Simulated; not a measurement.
# Straining Bi2Se3 (R-3m): density functionals against G0W0, part 4 of 4

Does the cheap functional get the change of gap under strain right for Bi2Se3 (R-3m)?

A semilocal functional, HSE06 and G0W0, plane waves, PAW. Known limits of the many-body steps: not at the basis limit; model gap, bands may invert with spin-orbit coupling; no spin-orbit coupling.

So far. Step 17 (Uniaxial along z +1.0 %: HSE06): The gap stands +0.47 eV against PBE. Step 19 (Biaxial in xy -4.0 %: PBE): The gap is direct, at Γ.

### Step 20. Biaxial in xy -4.0 %: G0W0

This step: G0W0 on PBE, plane waves, PAW; PAW set soft_1.

Input file input.yaml:

```yaml
crystal:
  lattice:
    - [2.0118559324, 1.1615455641, 9.9762290674]
    - [-2.0118559324, 1.1615455641, 9.9762290674]
    - [0.0, -2.3230911283, 9.9762290674]
  atoms:
    - { symbol: Bi, position: [0.3996143921, 0.3996143921, 0.3996143921] }
    - { symbol: Bi, position: [0.6003856079, 0.6003856079, 0.6003856079] }
    - { symbol: Se, position: [0.0, 0.0, 0.0] }
    - { symbol: Se, position: [0.2123439039, 0.2123439039, 0.2123439039] }
    - { symbol: Se, position: [0.7876560961, 0.7876560961, 0.7876560961] }
kpoints:
  mp_grid: { grid: [4, 4, 4] }
hamiltonian:
  xc: pbe
  pseudopotentials: { kind: paw, paw: { folder: soft_1 } }
scf:
  occupations: { method: fixed }
gw:
  n_empty_bands: 570
  ecut_chi: 140
  qp_bands: [v2, c2]
  qp_kpoints: band_edges
  screening: { model: contour_deformation }
```

On the command line:

```sh
$ dft run input.yaml --threads 3 --pin off --max-ram 92160MiB --backend cuda --events-out ev --progress --plain --runs-dir out --devices 1 --max-vram 13GiB
```

Numbers of over 12 decimals in the logs are rounded to 6 here.

Log:

```text
GPUs: using 1 of 1 available (devices: 1).
[...]
GPU FFT provider: cuFFT
GPU libraries: cuBLAS 13.8.2, cuFFT 12.4.0, cuSOLVER 12.3.4
Crystal: 5 atoms, lattice volume = 139.878 Å³
Basis set: ecut = 420 eV, 2751 PW (Γ)
Bands: 47, of which v1, the nominal top of the filled ones, is band 39 counted from 1 (38 counted from 0)
Symmetry: 12 space group operations
[...]
k-points: 13 of 64
[...]
8    39      8.8101   -16.8133     0.7012   -15.6567  0.7525     8.3816     8.3546  root ?
[...]
12    38      7.9138   -17.2202     1.8148   -14.9035  0.7324     7.3980     7.4119  root
    12    39      8.5369   -16.3731     0.7785   -15.1994  0.7374     8.1506     8.1419  root
    12    40     10.0585   -10.2292    -3.3543   -13.5105  0.7627     9.9857     9.9855  root
    12    41     10.9885   -10.2596    -3.6023   -13.8376  0.7592    10.9642    10.9642  root
[key lines of the parts left out:]
SCF converged after 10 iterations
Free energy (F): -41207.525934 eV
Fermi energy:    9.208112 eV
```

Run time: 74 s. Hardware: 1 × NVIDIA H100 80GB HBM3 (shared by 6 runs) with 3 threads of AMD EPYC 7R13 (Zen 3), shared host; peak memory 2.2 GiB; 2.2 min of CPU time.

This step gave:

| Item | Value |
| --- | --- |
| bands summed | 609 |
| RPA ε∞ on this mesh (eigenvalues) | 20.10, 20.10, 22.43 |
| plane waves in the screening matrix | 523 |
| G0W0 gap on the mesh | 0.7685 eV |
| k of the valence top | 0, 0, 0 |
| k of the conduction bottom | 0, 0, 0 |
| starting gap on the mesh | 0.4558 eV |
| least direct G0W0 gap on the computed points | 0.7685 eV |

The gap on the mesh goes from 0.46 eV to 0.77 eV, a correction of +0.31 eV. Between the two edge states, bare exchange in place of the xc potential would open the gap by 3.59 eV, and correlation takes back 3.28 eV.

### Step 21. Biaxial in xy -4.0 %: HSE06

This step: DFT, HSE06, plane waves, PAW; PAW set soft_1.

Changes to input.yaml since step 20:

```diff
@@ -13,4 +13,15 @@
   mp_grid: { grid: [4, 4, 4] }
+  band_path:
+    path:
+      - [0.0, 0.0, 0.0]
+      - [0.5, 0.5, 0.5]
+      - [0.82352702, 0.17647298, 0.5]
+      - [0.5, -0.17647298, 0.17647298]
+      - [0.5, 0.0, 0.0]
+      - [0.33823649, -0.33823649, 0.0]
+      - [0.66176351, 0.0, 0.33823649]
+      - [0.5, 0.0, 0.5]
+    npoints: 1
 hamiltonian:
-  xc: pbe
+  xc: hse06
   pseudopotentials: { kind: paw, paw: { folder: soft_1 } }
@@ -18,7 +29,8 @@
   occupations: { method: fixed }
-gw:
-  n_empty_bands: 570
-  ecut_chi: 140
-  qp_bands: [v2, c2]
-  qp_kpoints: band_edges
-  screening: { model: contour_deformation }
+  n_extra_bands: 5
+output:
+  eigenvalues: true
+  write_density: true
+  write_potential: true
+  elf: true
+  volumetric_format: npy
```

Log:

```text
[...]
GPUs: using 1 of 1 available (devices: 1).
[...]
GPU FFT provider: cuFFT
GPU libraries: cuBLAS 13.8.2, cuFFT 12.4.0, cuSOLVER 12.3.4
Crystal: 5 atoms, lattice volume = 139.878 Å³
Basis set: ecut = 420 eV, 2751 PW (Γ), FFT grids on a1−a2, a2, −a2+a3
Bands: 44, of which v1, the nominal top of the filled ones, is band 39 counted from 1 (38 counted from 0)
Symmetry: 12 space group operations
[...]
k-points: 13 of 64
[...]
Fermi energy:    8.953055 eV
[...]
--- Band table (eV; the first three rows and the last of 13) ---
  k-point 0: bands = [... 35 lower, 6.9216, 7.5160, 7.5160, 8.9531, 9.8223, 10.9117, 10.9117, 11.7384, ... 1 higher]
  k-point 1: bands = [... 35 lower, 6.8859, 7.2058, 7.3859, 8.1295, 10.3809, 11.4183, 11.5170, 12.4223, ... 1 higher]
  k-point 2: bands = [... 35 lower, 5.5859, 6.1469, 7.2972, 8.0474, 10.1248, 11.1816, 12.0201, 12.3102, ... 1 higher]
  k-point 12: bands = [... 35 lower, 7.3628, 7.3628, 7.5559, 8.2130, 10.1974, 11.1446, 11.1446, 11.6773, ... 1 higher]
[key lines of the parts left out:]
Free energy (F): -41218.979555 eV
```

Elapsed: 45 s, on 1 × NVIDIA H100 80GB HBM3 (shared by 6 runs) with 3 threads; peak memory 1.8 GiB.

Numbers from this step:

```
gap                  : 0.8692 eV
valence top at       : Γ
conduction bottom at : Γ
least direct gap     : 0.8692 eV
```

The gap stands +0.41 eV against PBE.

### Step 22. Uniaxial along x +4.0 %: relaxing the ions

This step: DFT, PBE, plane waves, PAW; PAW set soft_1.

The cell differs from the one that the last finished run ended in (a 10.243 → 10.283 Å, b 10.243 → 10.283 Å, c 10.243 → 10.266 Å, α 22.7 → 23.8°, β 22.7 → 23.8°, γ 22.7 → 24.5°).

Input file input.yaml:

```yaml
crystal:
  lattice:
    - [2.1795105934, 1.209943296, 9.9762290674]
    - [-2.1795105934, 1.209943296, 9.9762290674]
    - [0.0, -2.419886592, 9.9762290674]
  atoms:
    - { symbol: Bi, position: [0.3981130534, 0.3981130534, 0.3981130534] }
    - { symbol: Bi, position: [0.6018869466, 0.6018869466, 0.6018869466] }
    - { symbol: Se, position: [0.0, 0.0, 0.0] }
    - { symbol: Se, position: [0.2163109395, 0.2163109395, 0.2163109395] }
    - { symbol: Se, position: [0.7836890605, 0.7836890605, 0.7836890605] }
kpoints:
  mp_grid: { grid: [6, 6, 6] }
hamiltonian:
  xc: pbe
  pseudopotentials: { kind: paw, paw: { folder: soft_1 } }
scf:
  occupations: { method: fermi_dirac, width: 0.02 }
relax:
  f_tol: 0.01
```

Log:

```text
[...]
GPUs: using 1 of 1 available (devices: 1).
[...]
GPU FFT provider: cuFFT
GPU libraries: cuBLAS 13.8.2, cuFFT 12.4.0, cuSOLVER 12.3.4
Crystal: 5 atoms, lattice volume = 157.849 Å³
Basis set: ecut = 420 eV, 3073 PW (Γ), FFT grids on a1−a3, a2−a3, a3, exchange–correlation on 60×60×144 points (8 copies of the dense FFT grid, shifted against one another)
[...]
max |Σ_I F_I| component: 6.67e-29 eV/Å
--- Relaxed structure (3 steps of the walk, 2 accepted, 0 SCFs on fresh bases) ---
  F+E_penalty+E_count = -41207.64365898 eV   max|allowed force component| = 7.625e-3 eV/Å
  atoms:
    - { symbol: Bi, position: [0.401399, 0.401399, 0.389080] }
    - { symbol: Bi, position: [0.598601, 0.598601, 0.610920] }
    - { symbol: Se, position: [0, 0, 0] }
    - { symbol: Se, position: [0.211152, 0.211152, 0.233036] }
    - { symbol: Se, position: [0.788848, 0.788848, 0.766964] }
[key lines of the parts left out:]
SCF converged after 8 iterations
Free energy (F): -41207.643659 eV
Fermi energy:    7.209282 eV
```

The job ended after 21 s (1 × NVIDIA H100 80GB HBM3 (shared by 6 runs) with 3 threads; peak memory 0.99 GiB).

Step by step:

```csv
step,energy less that of the first step (eV),largest force component (eV/Å)
1,0.0000,0.2318
2,0.0045,0.2854
3,-0.0182,0.0076
```

Relaxation step 2 was tried and not accepted.

Forces are held to the 4 operations that the run works with; a distortion that breaks them can't arise in this run.

The atoms that moved most (Å):

```csv
atom,dx,dy,dz,length
Se4,0.000,-0.053,0.064,0.083
Se5,0.000,0.053,-0.064,0.083
Bi2,0.000,-0.030,0.025,0.039
Bi1,0.000,0.030,-0.025,0.039
```

Final coordinates:

```xyz
5
Lattice="2.1795 1.2099 9.9762 -2.1795 1.2099 9.9762 0.0000 -2.4199 9.9762" Properties=species:S:1:pos:R:3 pbc="T T T"
Bi    0.0000    0.0298   11.8904
Bi    0.0000   -0.0298   18.0382
Se    0.0000    0.0000    0.0000
Se    0.0000   -0.0530    6.5378
Se    0.0000    0.0530   23.3909
```

### Step 23. Uniaxial along x +4.0 %: PBE

Input file input.yaml:

```yaml
crystal:
  lattice:
    - [2.1795105934, 1.209943296, 9.9762290674]
    - [-2.1795105934, 1.209943296, 9.9762290674]
    - [0.0, -2.419886592, 9.9762290674]
  atoms:
    - { symbol: Bi, position: [0.4013986321, 0.4013986321, 0.3890801344] }
    - { symbol: Bi, position: [0.5986013679, 0.5986013679, 0.6109198656] }
    - { symbol: Se, position: [0.0, 0.0, 0.0] }
    - { symbol: Se, position: [0.2111523683, 0.2111523683, 0.2330357984] }
    - { symbol: Se, position: [0.7888476317, 0.7888476317, 0.7669642016] }
kpoints:
  mp_grid: { grid: [6, 6, 6] }
  band_path:
    path:
      - [0.0, 0.0, 0.0]
      - [0.5, 0.5, 0.5]
      - [0.82352702, 0.17647298, 0.5]
      - [0.5, -0.17647298, 0.17647298]
      - [0.5, 0.0, 0.0]
      - [0.33823649, -0.33823649, 0.0]
      - [0.66176351, 0.0, 0.33823649]
      - [0.5, 0.0, 0.5]
    npoints: 1
hamiltonian:
  xc: pbe
  pseudopotentials: { kind: paw, paw: { folder: soft_1 } }
scf:
  occupations: { method: fermi_dirac, width: 0.02 }
  n_extra_bands: 5
output:
  eigenvalues: true
  forces: true
  stress: true
```

Log:

```text
[...]
GPUs: using 1 of 1 available (devices: 1).
[...]
GPU FFT provider: cuFFT
GPU libraries: cuBLAS 13.8.2, cuFFT 12.4.0, cuSOLVER 12.3.4
Crystal: 5 atoms, lattice volume = 157.849 Å³
Basis set: ecut = 420 eV, 3073 PW (Γ), FFT grids on a1−a3, a2−a3, a3, exchange–correlation on 60×60×144 points (8 copies of the dense FFT grid, shifted against one another)
[...]
k-point 0: bands = [... 35 lower, 5.7235, 6.0578, 6.1933, 7.0104, 7.3996, 8.6798, 8.8349, 9.2239, ... 1 higher]
  k-point 1: bands = [... 35 lower, 6.0743, 6.1427, 6.2700, 6.6681, 8.2737, 9.1595, 9.1885, 9.3112, ... 1 higher]
  k-point 2: bands = [... 35 lower, 5.1983, 6.0597, 6.0769, 6.6274, 8.1996, 9.3979, 9.6888, 10.1108, ... 1 higher]
  k-point 67: bands = [... 35 lower, 5.8200, 5.9959, 6.1363, 6.8214, 7.5782, 8.8136, 8.9792, 9.1498, ... 1 higher]
[key lines of the parts left out:]
SCF converged after 10 iterations
Free energy (F): -41207.643659 eV
Fermi energy:    7.209264 eV
P = ⅓ Tr σ = -0.9647 GPa (-9.647 kbar)
```

Elapsed: 13 s, on 1 × NVIDIA H100 80GB HBM3 (shared by 6 runs) with 3 threads; peak memory 0.94 GiB; 27 s of CPU time.

This step gave:

```yaml
pressure: -0.9647 GPa
gap: 0.3892 eV
valence_top_at: Γ
conduction_bottom_at: Γ
least_direct_gap: 0.3892 eV
```

The gap is direct, at Γ.

### Step 24. Uniaxial along x +4.0 %: G0W0

This step: G0W0 on PBE, plane waves, PAW; PAW set soft_1.

input.yaml, the sections that differ from step 23:

```yaml
kpoints:
  mp_grid: { grid: [4, 4, 4] }
scf:
  occupations: { method: fixed }
gw:
  n_empty_bands: 570
  ecut_chi: 140
  qp_bands: [v2, c2]
  qp_kpoints: band_edges
  screening: { model: contour_deformation }
# crystal, hamiltonian: as in step 23
# output: removed
```

Log:

```text
GPUs: using 1 of 1 available (devices: 1).
[...]
GPU FFT provider: cuFFT
GPU libraries: cuBLAS 13.8.2, cuFFT 12.4.0, cuSOLVER 12.3.4
Crystal: 5 atoms, lattice volume = 157.849 Å³
Basis set: ecut = 420 eV, 3073 PW (Γ)
Bands: 47, of which v1, the nominal top of the filled ones, is band 39 counted from 1 (38 counted from 0)
Symmetry: 4 space group operations
[...]
k-points: 24 of 64
[...]
22    41      9.3013   -10.3360    -3.4527   -13.7958  0.7456     9.3084     9.3084  root
    23    38      6.1378   -16.8306     1.8105   -14.5763  0.7160     5.6430     5.6940  root ?
    23    39      6.8196   -16.1966     1.1115   -14.6853  0.7241     6.3954     6.4199  root
    23    40      7.5796    -9.8135    -3.0364   -12.7629  0.7459     7.4931     7.4927  root
    23    41      8.8133    -9.9808    -3.3776   -13.3413  0.7433     8.7963     8.7962  root
[key lines of the parts left out:]
SCF converged after 10 iterations
Free energy (F): -41207.656139 eV
Fermi energy:    7.008145 eV
```

It took 4.1 min on 1 × NVIDIA H100 80GB HBM3 (shared by 6 runs) with 3 threads; peak memory 3.3 GiB; 7.7 min of CPU time.

Numbers from this step:

| Property | Result |
| --- | --- |
| bands summed | 609 |
| RPA ε∞ on this mesh (eigenvalues) | 12.12, 19.42, 19.96 |
| plane waves in the screening matrix | 573 |
| G0W0 gap on the mesh | 0.7004 eV |
| k of the valence top | 0, 0, 0 |
| k of the conduction bottom | 0, 0, 0 |
| starting gap on the mesh | 0.3935 eV |
| least direct G0W0 gap on the computed points | 0.7004 eV |

The gap on the mesh goes from 0.39 eV to 0.70 eV, a correction of +0.31 eV. The program marks an edge row as in doubt. Between the two edge states, bare exchange in place of the xc potential would open the gap by 4.29 eV, and correlation takes back 3.98 eV.

### Step 25. Uniaxial along x +4.0 %: HSE06

This step: DFT, HSE06, plane waves, PAW; PAW set soft_1.

Changes to input.yaml since step 24:

```diff
@@ -13,4 +13,15 @@
   mp_grid: { grid: [4, 4, 4] }
+  band_path:
+    path:
+      - [0.0, 0.0, 0.0]
+      - [0.5, 0.5, 0.5]
+      - [0.82352702, 0.17647298, 0.5]
+      - [0.5, -0.17647298, 0.17647298]
+      - [0.5, 0.0, 0.0]
+      - [0.33823649, -0.33823649, 0.0]
+      - [0.66176351, 0.0, 0.33823649]
+      - [0.5, 0.0, 0.5]
+    npoints: 1
 hamiltonian:
-  xc: pbe
+  xc: hse06
   pseudopotentials: { kind: paw, paw: { folder: soft_1 } }
@@ -18,7 +29,8 @@
   occupations: { method: fixed }
-gw:
-  n_empty_bands: 570
-  ecut_chi: 140
-  qp_bands: [v2, c2]
-  qp_kpoints: band_edges
-  screening: { model: contour_deformation }
+  n_extra_bands: 5
+output:
+  eigenvalues: true
+  write_density: true
+  write_potential: true
+  elf: true
+  volumetric_format: npy
```

Log:

```text
[...]
GPUs: using 1 of 1 available (devices: 1).
[...]
GPU FFT provider: cuFFT
GPU libraries: cuBLAS 13.8.2, cuFFT 12.4.0, cuSOLVER 12.3.4
Crystal: 5 atoms, lattice volume = 157.849 Å³
Basis set: ecut = 420 eV, 3073 PW (Γ), FFT grids on a1−a2, a2, −a2+a3
Bands: 44, of which v1, the nominal top of the filled ones, is band 39 counted from 1 (38 counted from 0)
Symmetry: 4 space group operations
[...]
k-points: 24 of 64
[...]
E sigma→0 (E₀):  -41219.000575 eV
Fermi energy:    6.621845 eV
[...]
--- Band table (eV; the first three rows and the last of 24) ---
  k-point 0: bands = [... 35 lower, 5.1485, 5.5049, 5.6406, 6.6218, 7.4940, 8.7905, 8.9548, 9.4089, ... 1 higher]
  k-point 1: bands = [... 35 lower, 5.1892, 5.5348, 5.6632, 6.3827, 8.4109, 9.4818, 9.5498, 10.0855, ... 1 higher]
  k-point 2: bands = [... 35 lower, 4.2629, 5.1465, 5.4572, 6.0238, 8.2035, 9.5153, 10.3957, 10.6130, ... 1 higher]
  k-point 23: bands = [... 35 lower, 5.4043, 5.4397, 5.6121, 6.4178, 7.6575, 8.9330, 9.1084, 9.3148, ... 1 higher]
[key lines of the parts left out:]
Free energy (F): -41219.000575 eV
```

The job ended after 52 s (1 × NVIDIA H100 80GB HBM3 (shared by 6 runs) with 3 threads; peak memory 2.1 GiB).

Numbers from this step:

* gap: 0.8722 eV
* valence top at: Γ
* conduction bottom at: Γ
* least direct gap: 0.8722 eV

The gap stands +0.48 eV against PBE.

### Step 26. Gaps under strain

Gaps in eV; G0W0 is the start's gap plus the shift on one mesh and one count of bands for all cells.

```csv
strain,PBE,G0W0@PBE,HSE06,"change, PBE","change, G0W0@PBE","change, HSE06"
unstrained,0.45,0.83,0.92,-,-,-
hydrostatic -1.5 %,0.37,0.69,0.80,−0.087,−0.141,−0.116
hydrostatic +0.5 %,0.48,0.88,0.95,+0.025,+0.049,+0.034
uniaxial along z +1.0 %,0.51,0.87,0.98,+0.060,+0.035,+0.066
biaxial in xy -4.0 %,0.45,0.77,0.87,+0.002,−0.063,−0.047
uniaxial along x +4.0 %,0.39,0.70,0.87,−0.063,−0.131,−0.044
```

### Step 27. Results

```
unstrained              : PBE 0.45, G0W0@PBE 0.83, HSE06 0.92 eV
hydrostatic -1.5 %      : PBE 0.37, G0W0@PBE 0.69, HSE06 0.80 eV
hydrostatic +0.5 %      : PBE 0.48, G0W0@PBE 0.88, HSE06 0.95 eV
uniaxial along z +1.0 % : PBE 0.51, G0W0@PBE 0.87, HSE06 0.98 eV
biaxial in xy -4.0 %    : PBE 0.45, G0W0@PBE 0.77, HSE06 0.87 eV
uniaxial along x +4.0 % : PBE 0.39, G0W0@PBE 0.70, HSE06 0.87 eV
```

What this shows: Hydrostatic -1.5 %: the G0W0@PBE gap changes by −0.14 eV. Hydrostatic +0.5 %: the G0W0@PBE gap changes by +0.05 eV. Uniaxial along z +1.0 %: the G0W0@PBE gap changes by +0.03 eV. Biaxial in xy -4.0 %: the G0W0@PBE gap changes by −0.06 eV. The slope for hydrostatic strain is +0.095 eV for each per cent, between hydrostatic -1.5 % and hydrostatic +0.5 %. The slope for biaxial xy strain is +0.016 eV for each per cent, between biaxial in xy -4.0 % and unstrained. The slope for uniaxial x strain is −0.033 eV for each per cent, between unstrained and uniaxial along x +4.0 %. PBE misses the unstrained G0W0@PBE gap by −0.38 eV but its changes by 0.068 eV at most. HSE06 misses the unstrained G0W0@PBE gap by +0.08 eV but its changes by 0.087 eV at most. Levels are read on the mesh, at the zone's corners and at the band edges found on the unstrained path, so a valley that moves off them is missed. The count of screening plane waves jumps between cells, which leaves noise of a few hundredths of an eV in G0W0. Where an edge is built on 6p states of lead, bismuth or thallium, scalar-relativistic gaps usually stand too wide, by a few tenths to over one eV. With atoms this heavy and so narrow a gap, spin-orbit coupling can invert the bands. These scalar-relativistic gaps are then model values, not to be set against experiment, and a spin-orbit change taken from DFT can't simply be added. The program marks a band-edge row as in doubt, so the gap is less sure than its digits.

[Paths, hosts, dates, memory and timing lines, banners, echoed tables and standing remarks are left out of the program output.]

[Logs are printed without paths, hosts, clocks, repeated set-up lines and the standing remarks that a program may print on its own settings, such as how far it seeks lower states.]

[Runs of the session that timed out or met a known fault of the program may be left out.]

[Cells called generated may have been cut or substituted from an entry of the Crystallography Open Database or the Materials Project.]

[Hosts, paths, dates, database ids (printed as entryN), source tags and the programs' standing remarks are cut or masked in the printed files.]
